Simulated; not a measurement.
# GdIn: parallel and opposed starts

Does GdIn prefer parallel or opposed moments?

Main program and level: unnamed code; LDA with U = 3.6 eV on Gd f; plane-wave spin-polarised DFT, collinear, default PAW files, self-consistent single point.

In doubt: couplings from runs with rigid moments are approximate, which bears on exchange couplings and what follows from them.

### Step 1. The starting structure

Symmetry: Pm-3m, No. 221, cubic system. The conventional cell has a = 3.830 Å, b = 3.830 Å, c = 3.830 Å, α = 90.00°, β = 90.00°, γ = 90.00°. Gd has 8 In at 3.32 Å nearest. Nearest to In lie 8 Gd at 3.32 Å. Farther neighbours are not listed.

### Step 2. Run 1 (ferro +)

A self-consistent run from these starting moments shows which magnetic state they lead to.

All moments start parallel, the simplest order.

File input.yaml:

```yaml
crystal:
  lattice:
    - [3.83, 0.0, 0.0]
    - [0.0, 3.83, 0.0]
    - [0.0, 0.0, 3.83]
  atoms:
    - { symbol: Gd, position: [0.0, 0.0, 0.0], spin: 7.0 }
    - { symbol: In, position: [0.5, 0.5, 0.5] }
magnetization:
  spin_polarized: true
kpoints:
  mp_grid: { grid: [12, 12, 12] }
hamiltonian:
  xc: lda
  hubbard: { sites: [{ species: Gd, l: f, u_eff: 3.6 }] }
scf:
  occupations: { method: fermi_dirac, width: 0.15 }
  lower_state_search: "off"
checkpoint:
  write: ground.run
  compress: false
  write_wavefunctions: false
  write_every: 100000
```

On the command line:

```console
$ dft run input.yaml --threads 2 --pin off --max-ram 5120MiB --backend cpu --events-out ev --progress --plain --runs-dir out
```

Numbers of over 12 decimals in the logs are rounded to 6 here.

Output:

```text
Gd: projections on atomic orbitals take those of the free atom [Kr 4d10] 4f7 5s2 5p6 5d1 6s2, of charge +0.00 (hamiltonian.pseudopotentials.projection_atoms); the dataset's partial waves leave at most 2.5e-4 of an orbital's norm unspanned inside its sphere
In: projections on atomic orbitals take those of the free atom [Kr] 4d10 5s2 5p1, of charge +0.00 (hamiltonian.pseudopotentials.projection_atoms); the dataset's partial waves leave at most 3.8e-6 of an orbital's norm unspanned inside its sphere
Engine: dft, aarch64-unknown-linux-gnu
Pseudopotentials: kind: paw
Pseudopotential: Gd, paw, valence charge 18, recommended cutoff 420 eV (normal), Gd.paw
Pseudopotential: In, paw, valence charge 13, recommended cutoff 420 eV (normal), In.paw
Functional definition: SPW92
  exchange = slater_x
  correlation = pw_c
Crystal: 2 atoms, lattice volume = 56.182 Å³
Basis set: ecut = 420 eV, 1045 PW (Γ)
Bands: 23, of which v1, the nominal top of the filled ones, is band 16 counted from 1 (15 counted from 0)
Symmetry: 48 space group operations
Space group: Pm-3m (ITA 221), of the structure as read, at distance tolerance 3.8e-5 Å
Magnetic group: BNS 221.92 (UNI 1594), of the structure as read, at distance tolerance 3.8e-5 Å
k-points: 84 of 1728
Non-local potential: Gd, projectors of the file, l = 0: 3, l = 1: 2, l = 2: 2, l = 3: 3
Non-local potential: In, projectors of the file, l = 0: 2, l = 1: 2, l = 2: 2, l = 3: 2
PAW form: soft (Blöchl's): semilocal exchange-correlation on the pseudo side does not see the compensation charge
PAW frozen core: Gd, regenerated for the run's functional, and the local potential with it (the file was generated under x = pbe(κ = 0.804, μ = 0.219515), c = pbe(β = 0.066725))
PAW frozen core: In, regenerated for the run's functional, and the local potential with it (the file was generated under x = pbe(κ = 0.804, μ = 0.219515), c = pbe(β = 0.066725))
PAW one-centre angular grid: Gd, 590 points (default); XC on 64 Gauss nodes
PAW one-centre angular grid: In, 590 points (default); XC on 64 Gauss nodes
Initial density: superposition of atomic densities (chi_scale 0.1, normalization cell)
Starting moments: Σ|m| = 7 μB on 1 of 2 sites
Initial wavefunctions: pseudopotential atomic-orbital guess
Functional: x = slater, c = lda
SCF iter   1: F=—  HF=-14582.695962 eV  |F-HF|=—  |Δ(HF+E_count)|=         —  Δρ=2.29e-1 (↑1.84e-1 ↓2.29e-1)  dr2=1.40e0  dr2_m=2.19e1  M=7.696 μB ∫|m|=7.715 μB  β_m=1.00  ethr=3.10e-3  ⟨swp⟩=5.0  Hψ=14890  notcnv=0
preconditioner: auto → Kerker (q_TF=auto, 2.471 Å⁻¹)  [metal: Δε(μ)=0.005 eV  Ē_g=12.973 eV  σ=0.150 eV  W_gap=0.01  n_scr=18 (ndim 8)  ℏωp=26.7 eV  f_vac=0.000  D(μ)=1.63/eV (n_scr^D=6)]
spin=Collinear: Kerker preconditioning applied to the charge; magnetization (m = ρ↑ − ρ↓) channel mixes plain (no charge-response kernel on spin).
SCF iter   2: F=—  HF=-14578.989149 eV  |F-HF|=—  |Δ(HF+E_count)|=    3.71e0  Δρ=2.74e-2 (↑9.55e-3 ↓2.74e-2)  dr2=5.29e-1  dr2_m=1.07e-1  M=7.451 μB ∫|m|=7.497 μB  β_m=0.30  ethr=3.10e-3  ⟨swp⟩=2.2  Hψ=9157  notcnv=0
SCF iter   3: F=—  HF=-14582.231596 eV  |F-HF|=—  |Δ(HF+E_count)|=    3.24e0  Δρ=1.11e-2 (↑1.11e-2 ↓9.84e-3)  dr2=4.21e-2  dr2_m=4.76e-2  M=7.381 μB ∫|m|=7.426 μB  β_m=0.30  ethr=1.70e-3  ⟨swp⟩=2.1  Hψ=7650  notcnv=0
SCF iter   4: F=—  HF=-14583.601761 eV  |F-HF|=—  |Δ(HF+E_count)|=    1.37e0  Δρ=1.13e-2 (↑5.25e-3 ↓1.13e-2)  dr2=5.15e-2  dr2_m=3.16e-2  M=7.410 μB ∫|m|=7.457 μB  β_m=1.00  ethr=1.36e-4  ⟨swp⟩=2.2  Hψ=8476  notcnv=0
SCF iter   5: F=—  HF=-14584.159616 eV  |F-HF|=—  |Δ(HF+E_count)|=   5.58e-1  Δρ=2.45e-3 (↑2.45e-3 ↓2.37e-3)  dr2=2.03e-2  dr2_m=1.84e-4  M=7.358 μB ∫|m|=7.409 μB  β_m=0.30  ethr=1.36e-4  ⟨swp⟩=2.0  Hψ=6175  notcnv=0
SCF iter   6: F=—  HF=-14584.526159 eV  |F-HF|=—  |Δ(HF+E_count)|=   3.67e-1  Δρ=1.11e-3 (↑1.11e-3 ↓1.04e-3)  dr2=6.01e-4  dr2_m=2.47e-4  M=7.350 μB ∫|m|=7.402 μB  β_m=0.30  ethr=6.54e-5  ⟨swp⟩=2.2  Hψ=7501  notcnv=0
Mixer restart at iter 6: flushing history
spin-set hold released at iteration 6 (site moments contracting): the magnetisation degrees of freedom join the quasi-Newton model from the next iteration; the mixer history was flushed
SCF iter   7: F=—  HF=-14584.708376 eV  |F-HF|=—  |Δ(HF+E_count)|=   1.82e-1  Δρ=1.40e-3 (↑1.07e-3 ↓1.40e-3)  dr2=1.55e-3  dr2_m=2.53e-4  M=7.343 μB ∫|m|=7.395 μB  β_m=0.65  ethr=1.94e-6  ⟨swp⟩=2.1  Hψ=6583  notcnv=0
SCF iter   8: F=—  HF=-14584.896377 eV  |F-HF|=—  |Δ(HF+E_count)|=   1.88e-1  Δρ=1.95e-3 (↑1.95e-3 ↓1.09e-3)  dr2=4.36e-3  dr2_m=1.29e-4  M=7.330 μB ∫|m|=7.382 μB  β_m=0.54  ethr=1.94e-6  ⟨swp⟩=2.8  Hψ=9024  notcnv=0
SCF iter   9: F=—  HF=-14584.893023 eV  |F-HF|=—  |Δ(HF+E_count)|=   3.35e-3  Δρ=3.45e-4 (↑3.45e-4 ↓2.32e-4)  dr2=9.48e-5  dr2_m=2.27e-5  M=7.329 μB ∫|m|=7.381 μB  β_m=0.77  ethr=1.94e-6  ⟨swp⟩=2.2  Hψ=8173  notcnv=0
SCF iter  10: F=—  HF=-14584.893097 eV  |F-HF|=—  |Δ(HF+E_count)|=   7.32e-5  Δρ=1.09e-4 (↑1.03e-4 ↓1.09e-4)  dr2=1.86e-5  dr2_m=1.34e-6  M=7.328 μB ∫|m|=7.380 μB  β_m=0.88  ethr=3.06e-7  ⟨swp⟩=2.0  Hψ=6393  notcnv=0
SCF iter  11: F=—  HF=-14584.893089 eV  |F-HF|=—  |Δ(HF+E_count)|=   7.65e-6  Δρ=2.00e-5 (↑2.00e-5 ↓1.69e-5)  dr2=1.11e-6  dr2_m=8.92e-9  M=7.328 μB ∫|m|=7.380 μB  β_m=0.93  ethr=5.99e-8  ⟨swp⟩=2.0  Hψ=6500  notcnv=0
SCF iter  12: F=—  HF=-14584.893089 eV  |F-HF|=—  |Δ(HF+E_count)|=   4.19e-7  Δρ=7.25e-6 (↑4.94e-6 ↓7.25e-6)  dr2=5.93e-8  dr2_m=4.14e-9  M=7.328 μB ∫|m|=7.380 μB  β_m=0.96  ethr=3.23e-10  ⟨swp⟩=1.6  Hψ=11855  notcnv=0
SCF iter  13: F=-14584.893089 eV  HF=-14584.893089 eV  |F-HF|=4.45e-9  |Δ(HF+E_count)|=   3.88e-8  Δρ=2.25e-6 (↑2.03e-6 ↓2.25e-6)  dr2=8.48e-9  dr2_m=9.20e-11  M=7.328 μB ∫|m|=7.380 μB  ethr=1.91e-10  ⟨swp⟩=2.4  Hψ=7289  notcnv=0
SCF 1 converged in 13 iterations: F = -14584.893089 eV  dr2 = 8.48e-9
  greatest PAW one-centre occupation: 0.997 electrons in one spin orbital (limit 2), on the Gd atom at site 0 (counted from 0), in its partial waves of l = 0
SCF converged after 13 iterations
Magnetization: 7.3278 μB (19.1639 up, 11.8361 down)
Absolute magnetization: 7.3789 μB (∫|ρ↑−ρ↓|, with the PAW one-centre terms)
Spin contamination: 0.0358 ħ² per cell (⟨S²⟩ above its minimum at these occupations)
Per-site moments (μB) at R_I (Å): [(7.188300, 1.368212), (-0.018969, 1.368212)]
Free energy (F): -14584.893089 eV
Harris-Foulkes:  -14584.893089 eV  (|F-HF|=4.45e-9)
Internal energy: -14584.778733 eV  (E = F + TS)
E sigma→0 (E₀):  -14584.835911 eV
Entropy (-TS):   -0.114356 eV (-57.178 meV/atom)
Fermi energy:    11.862992 eV
--- Per-component energies (eV) ---
  E_band       = -61.984521
  E_kinetic    = 647.131386
  E_local      = -3116.729732  (includes V_loc(G=0)·N_el)
  E_nonlocal   = 661.712588
  E_hartree    = 1260.388003
  E_xc         = -445.652178
  E_vxc        = -354.492318  (∫ρ·V_xc dr)
  E_hubbard    = 0.070402  (on-site DFT+U / exact-exchange correction)
  E_vhub       = -12.516370  (the Hubbard potential's part of the band-sum identity)
  E_paw        = -10258.234051  (= ΣΔE_a)
  E_vpaw       = -407.866346  (= ΣTr[D̂ρ^β])
  E_aug_tail   = 0.000026  (compensation charges beyond the density's cutoff)
  E_ewald      = -3335.028747
  E_core_change = 1.563570  (= ΣΔE_core)
  E_smearing   = -0.114356  (= −TS)
  E_closure    = -0.000000  (closes the sum)
  Σ components = -14584.893089   (vs F -14584.893089, Δ=0.00e0)
Occupation matrices written to <dir>
```

It took 9.6 s on 2 threads of Arm Neoverse V1, shared host; peak memory 0.48 GiB; 18 s of CPU time.

Site moment by atom:

| atom | site moment (μB) |
| --- | --- |
| Gd1 | 7.19 |
| In2 | -0.02 |

The run ends ferromagnetic, with moments up to 7.19 μB.

### Step 3. Start 2: antiferro q=(1/2,1/2,1/2) +−

Wavevectors q are in fractions of the reciprocal vectors of the first cell as typed.

Opposed moments come next; the k mesh has the same density, so that energies compare.

This order needs a doubled cell of 4 atoms.

input.yaml, the sections that differ from step 2:

```yaml
crystal:
  lattice:
    - [7.66, 0.0, 0.0]
    - [3.83, 3.83, 0.0]
    - [3.83, 0.0, 3.83]
  atoms:
    - { symbol: Gd, position: [0.0, 0.0, 0.0], spin: 7.0 }
    - { symbol: Gd, position: [0.5, 0.0, 0.0], spin: -7.0 }
    - { symbol: In, position: [0.75, 0.5, 0.5] }
    - { symbol: In, position: [0.25, 0.5, 0.5] }
kpoints:
  mp_grid: { grid: [6, 12, 12] }
# magnetization, hamiltonian, scf, checkpoint: as in step 2
```

Output:

```text
[...]
band count auto-derived: 47, from the close of a first SCF at 46 (N_el = 62.0; filled up to band 31; 46 by the electrons, moments and atoms)
[...]
Crystal: 4 atoms, lattice volume = 112.364 Å³
Basis set: ecut = 420 eV, 2133 PW (Γ)
Bands: 46, of which v1, the nominal top of the filled ones, is band 31 counted from 1 (30 counted from 0)
[... 1 set-up line as in the run before ...]
[...]
k-points: 44 of 864
[...]
Starting moments: Σ|m| = 14 μB on 2 of 4 sites
Starting magnetic order: antiferromagnet; a translation exchanges its spin sublattices: spin-degenerate at every k-point
[...]
SCF iter   1: F=—  HF=-29165.503470 eV  |F-HF|=—  |Δ(HF+E_count)|=         —  Δρ=2.08e-1 (↑2.08e-1 ↓2.08e-1)  dr2=2.84e0  dr2_m=4.39e1  M=0.000 μB ∫|m|=14.931 μB  β_m=1.00  ethr=3.10e-3  ⟨swp⟩=5.9  Hψ=7128  notcnv=0
[...]
SCF iter  14: F=-29169.766048 eV  HF=-29169.766048 eV  |F-HF|=9.24e-10  |Δ(HF+E_count)|=   7.70e-8  Δρ=2.91e-6 (↑2.91e-6 ↓2.91e-6)  dr2=3.22e-8  dr2_m=1.62e-9  M=0.000 μB ∫|m|=14.560 μB  ethr=1.61e-10  ⟨swp⟩=4.0  Hψ=7319  notcnv=0
SCF 1, on 46 bands, converged in 14 iterations: F = -29169.766048 eV; the run's SCF on all bands comes behind
[...]
The result of the SCF on 46 bands, without forces or a stress, told ahead of the SCF on all bands, whose result is the run's:
SCF converged after 14 iterations
Magnetization: 0.0000 μB (31.0000 up, 31.0000 down)
Absolute magnetization: 14.5641 μB (∫|ρ↑−ρ↓|, with the PAW one-centre terms)
[...]
Per-site moments (μB) at R_I (Å): [(7.145488, 1.368212), (-7.145488, 1.368212), (1.9538511109352315e-16, 1.368212), (-1.4279453619552165e-17, 1.368212)]
Free energy (F): -29169.766048 eV
[...]
Internal energy: -29169.544425 eV  (E = F + TS)
E sigma→0 (E₀):  -29169.655237 eV
Entropy (-TS):   -0.221623 eV (-55.406 meV/atom)
Fermi energy:    11.847989 eV
[...]
--- Band table (eV; the first three rows and the last of 88) ---
  k-point 0 ↑: bands = [... 27 lower, 9.4418, 9.4418, 9.4418, 11.5146, 11.5146, 13.1448, 13.1448, 13.1448, ... 11 higher]
  k-point 1 ↑: bands = [... 27 lower, 9.5100, 9.5100, 10.2250, 11.4490, 11.5398, 13.1087, 13.1363, 13.1363, ... 11 higher]
  k-point 2 ↑: bands = [... 27 lower, 9.7063, 9.7063, 11.0923, 11.2829, 11.6111, 13.0171, 13.0997, 13.0997, ... 11 higher]
  k-point 43 ↓: bands = [... 27 lower, 10.8114, 10.8114, 11.0517, 11.0517, 11.3452, 11.7716, 12.8763, 12.8763, ... 11 higher]
Bands: 47, of which v1, the nominal top of the filled ones, is band 31 counted from 1 (30 counted from 0)
[...]
Starting moments: Σ|m| = 14 μB on 2 of 4 sites; this step starts from the density that it was given
iter 1 solved again at ethr=6.78e-8 eV; its pass at ethr=3.10e-3 eV (dr2=4.21e-5 eV) is discarded
[...]
SCF iter   2: F=-29169.766048 eV  HF=-29169.766048 eV  |F-HF|=6.37e-10  |Δ(HF+E_count)|=   8.88e-9  Δρ=2.32e-6 (↑2.32e-6 ↓2.32e-6)  dr2=2.14e-8  dr2_m=8.78e-10  M=0.000 μB ∫|m|=14.560 μB  ethr=5.25e-11  ⟨swp⟩=7.5  Hψ=8068  notcnv=0
SCF 2 converged in 2 iterations: F = -29169.766048 eV  dr2 = 2.14e-8
SCF converged after 16 iterations (14 of them on 46 bands)
Magnetization: 0.0000 μB (31.0000 up, 31.0000 down)
Absolute magnetization: 14.5641 μB (∫|ρ↑−ρ↓|, with the PAW one-centre terms)
[...]
Per-site moments (μB) at R_I (Å): [(7.145488, 1.368212), (-7.145488, 1.368212), (1.0195076590203434e-16, 1.368212), (-6.603509198502723e-17, 1.368212)]
Free energy (F): -29169.766048 eV
[...]
Internal energy: -29169.544425 eV  (E = F + TS)
E sigma→0 (E₀):  -29169.655236 eV
Entropy (-TS):   -0.221623 eV (-55.406 meV/atom)
Fermi energy:    11.847985 eV
[...]
--- Band table (eV; the first three rows and the last of 88) ---
  k-point 0 ↑: bands = [... 27 lower, 9.4418, 9.4418, 9.4418, 11.5146, 11.5146, 13.1448, 13.1448, 13.1448, ... 12 higher]
  k-point 1 ↑: bands = [... 27 lower, 9.5100, 9.5100, 10.2250, 11.4490, 11.5398, 13.1087, 13.1363, 13.1363, ... 12 higher]
  k-point 2 ↑: bands = [... 27 lower, 9.7063, 9.7063, 11.0923, 11.2829, 11.6111, 13.0171, 13.0997, 13.0997, ... 12 higher]
  k-point 43 ↓: bands = [... 27 lower, 10.8114, 10.8114, 11.0517, 11.0517, 11.3452, 11.7715, 12.8763, 12.8763, ... 12 higher]
Occupation matrices written to <dir>
```

Run time: 17 s. Hardware: 2 threads; peak memory 0.69 GiB; 33 s of CPU time.

Site moment by atom:

| atom | site moment (μB) |
| --- | --- |
| Gd1 | 7.15 |
| Gd2 | -7.15 |
| In3 | 0.00 |
| In4 | 0.00 |

The run ends antiferromagnetic, with moments up to 7.15 μB, 5.03 meV an atom above the first run in free energy.

### Step 4. Start 3: antiferro q=(0,1/2,1/2) +−

A self-consistent run from these starting moments shows which magnetic state they lead to.

The cell is doubled to 4 atoms to hold this order.

This run holds the same structure in another cell (a 7.660 → 3.830 Å, b 5.416 → 7.660 Å, α 60.0 → 45.0°, β 45.0 → 90.0°, γ 45.0 → 90.0°).

input.yaml, the sections that differ from step 3:

```yaml
crystal:
  lattice:
    - [3.83, 0.0, 0.0]
    - [0.0, 7.66, 0.0]
    - [0.0, 3.83, 3.83]
  atoms:
    - { symbol: Gd, position: [0.0, 0.0, 0.0], spin: 7.0 }
    - { symbol: Gd, position: [0.0, 0.5, 0.0], spin: -7.0 }
    - { symbol: In, position: [0.5, 0.0, 0.5] }
    - { symbol: In, position: [0.5, 0.5, 0.5] }
kpoints:
  mp_grid: { grid: [12, 6, 12] }
# magnetization, hamiltonian, scf, checkpoint: as in step 3
```

Output:

```text
[...]
Crystal: 4 atoms, lattice volume = 112.364 Å³
Basis set: ecut = 420 eV, 2137 PW (Γ)
Bands: 46, of which v1, the nominal top of the filled ones, is band 31 counted from 1 (30 counted from 0)
Symmetry: 16 space group operations
[...]
k-points: 112 of 864
[...]
Starting moments: Σ|m| = 14 μB on 2 of 4 sites
[...]
k-point 1 ↑: bands = [... 27 lower, 10.2544, 10.8712, 11.3877, 11.4925, 12.0414, 13.1137, 13.1366, 13.1830, ... 12 higher]
  k-point 2 ↑: bands = [... 27 lower, 9.5410, 11.0870, 11.1345, 11.5690, 12.3772, 13.0849, 13.1105, 13.1321, ... 12 higher]
  k-point 111 ↓: bands = [... 27 lower, 9.4241, 9.5486, 10.4276, 10.8732, 12.7905, 12.8919, 12.9026, 13.2241, ... 12 higher]
Occupation matrices written to <dir>
[key lines of the parts left out:]
SCF converged after 15 iterations (13 of them on 46 bands)
Magnetization: 0.0000 μB (31.0000 up, 31.0000 down)
Free energy (F): -29169.778324 eV
Fermi energy:    11.852550 eV
```

It took 44 s on 2 threads; peak memory 1.1 GiB; 88 s of CPU time.

Site moment by atom:

| atom | site moment (μB) |
| --- | --- |
| Gd1 | 7.19 |
| Gd2 | -7.19 |
| In3 | 0.00 |
| In4 | 0.00 |

The run ends antiferromagnetic, with moments up to 7.19 μB, 1.96 meV an atom above the first run in free energy.

### Step 5. Run 4 (antiferro q=(0,0,1/2) +−)

This order needs a doubled cell of 4 atoms.

This run holds the same structure in another cell (b 7.660 → 3.830 Å, c 5.416 → 7.660 Å, α 45.0 → 90.0°).

input.yaml, the sections that differ from step 4:

```yaml
crystal:
  lattice:
    - [3.83, 0.0, 0.0]
    - [0.0, 3.83, 0.0]
    - [0.0, 0.0, 7.66]
  atoms:
    - { symbol: Gd, position: [0.0, 0.0, 0.0], spin: 7.0 }
    - { symbol: Gd, position: [0.0, 0.0, 0.5], spin: -7.0 }
    - { symbol: In, position: [0.5, 0.5, 0.25] }
    - { symbol: In, position: [0.5, 0.5, 0.75] }
kpoints:
  mp_grid: { grid: [12, 12, 6] }
# magnetization, hamiltonian, scf, checkpoint: as in step 4
```

Output:

```text
[...]
Crystal: 4 atoms, lattice volume = 112.364 Å³
Basis set: ecut = 420 eV, 2153 PW (Γ)
Bands: 46, of which v1, the nominal top of the filled ones, is band 31 counted from 1 (30 counted from 0)
[... 1 set-up line as in the run before ...]
[...]
k-points: 112 of 864
[...]
Starting moments: Σ|m| = 14 μB on 2 of 4 sites
[...]
k-point 1 ↑: bands = [... 27 lower, 8.4336, 11.3035, 11.4632, 12.2401, 12.5030, 12.5030, 13.1146, 13.2081, ... 12 higher]
  k-point 2 ↑: bands = [... 27 lower, 9.3436, 11.1095, 11.3222, 12.2028, 12.6684, 12.6684, 13.0463, 13.2122, ... 12 higher]
  k-point 111 ↓: bands = [... 27 lower, 9.9156, 9.9156, 10.0916, 10.0916, 12.1439, 12.5637, 12.7444, 13.1243, ... 12 higher]
Occupation matrices written to <dir>
[key lines of the parts left out:]
SCF converged after 17 iterations (15 of them on 46 bands)
Magnetization: 0.0000 μB (31.0000 up, 31.0000 down)
Free energy (F): -29169.814339 eV
Fermi energy:    11.847219 eV
```

It took 44 s on 2 threads; peak memory 1.1 GiB; 87 s of CPU time.

The run ends antiferromagnetic, with moments up to 7.23 μB, 7.04 meV an atom below the first run in free energy.

### Step 6. Energies of the orders

Lowest of the starts tried; no proof of the ground state. Ranking, by row:

| typed order | final state | order kept | energy over the lowest (meV an atom) | energy (meV a magnetic atom) | largest moment (μB) | net moment (μB a cell) | atoms |
| --- | --- | --- | --- | --- | --- | --- | --- |
| antiferro q=(0,0,1/2) +- | antiferromagnetic | yes | 0 | 0 | 7.231 | 0 | 4 |
| ferro + | ferromagnetic | yes | 7.04 | 14.08 | 7.188 | 7.328 | 2 |
| antiferro q=(0,1/2,1/2) +- | antiferromagnetic | yes | 9.004 | 18.01 | 7.185 | 0 | 4 |
| antiferro q=(1/2,1/2,1/2) +- | antiferromagnetic | yes | 12.07 | 24.15 | 7.145 | 0 | 4 |

### Step 7. Check by the couplings

Couplings from a run on the lowest state (rigid moments), the nearest shells, then any above a tenth of the largest J:

| pair | distance (Å) | mean J (meV) | range within the shell (meV) |
| --- | --- | --- | --- |
| Gd–Gd | 3.83 | 2.41 | 1.5 |
| Gd–Gd | 5.42 | -0.592 | 0.10 |
| Gd–Gd | 6.63 | -0.655 | 0 |
| Gd–Gd | 7.66 | 0.0549 | 0.031 |
| Gd–Gd | 8.56 | -0.0832 | 0.024 |
| Gd–Gd | 9.38 | 0.0222 | 0.015 |

With E = −Σ J e·e over ordered pairs, summed pair by pair out to 10.83 Å, the orders cost (meV a magnetic atom):

| typed order | self-consistent | from the couplings |
| --- | --- | --- |
| antiferro q=(0,0,1/2) +- | 0.0 | 0.0 |
| ferro + | 14.1 | 15.7 |
| antiferro q=(0,1/2,1/2) +- | 18.0 | 21.8 |
| antiferro q=(1/2,1/2,1/2) +- | 24.1 | 30.1 |

### Step 8. Summary of results

```json
{"lowest state found": "antiferromagnetic (typed antiferro q=(0,0,1/2) +−)", "largest site moment in that state": "7.23 μB", "net moment a cell in that state": "0 μB", "next state": "ferromagnetic, 14.1 meV a magnetic atom higher"}
```

What this shows: Of the runs that finished, the antiferromagnetic state from the start «antiferro q=(0,0,1/2) +−» lies lowest, with moments up to 7.23 μB, 14 meV a magnetic atom below the next, a ferromagnetic state. The moments on Gd change by no more than 2 % between the orders, so they keep their size. The couplings rank the orders as the self-consistent runs do; the largest miss is 5.93 meV, on an order at 24.1 meV. These are free energies at a smearing of 0.15 eV; extrapolated to zero width the step to the next state is 20.4 meV a magnetic atom.

What this leaves open: Only free energies at a smearing of 0.15 eV are compared; with states at the Fermi level the differences shift at zero width. Only 4 distinct end states were reached, which is no proof of the ground state: further patterns and wavevectors are not in the ranking. The cell is a database entry; whether it is the phase that this substance takes at low temperature was not checked, so the results belong to this structure alone. The program's own search for lower states was off in the run that this rests on. The 4f shell is half filled, so it carries no orbital moment to first order.

[Logs and program files are shortened in this print: banners, set-up blocks, solver, clock and traceback lines can be left out without a mark of their own.]

[Logs are printed without paths, hosts, clocks, repeated set-up lines and the standing remarks that a program may print on its own settings, such as how far it seeks lower states.]

[Hosts, paths, dates, database ids (printed as entryN), source tags and the programs' standing remarks are cut or masked in the printed files.]

[Where a cell is said to come from a database of computed structures, the database is the Materials Project.]
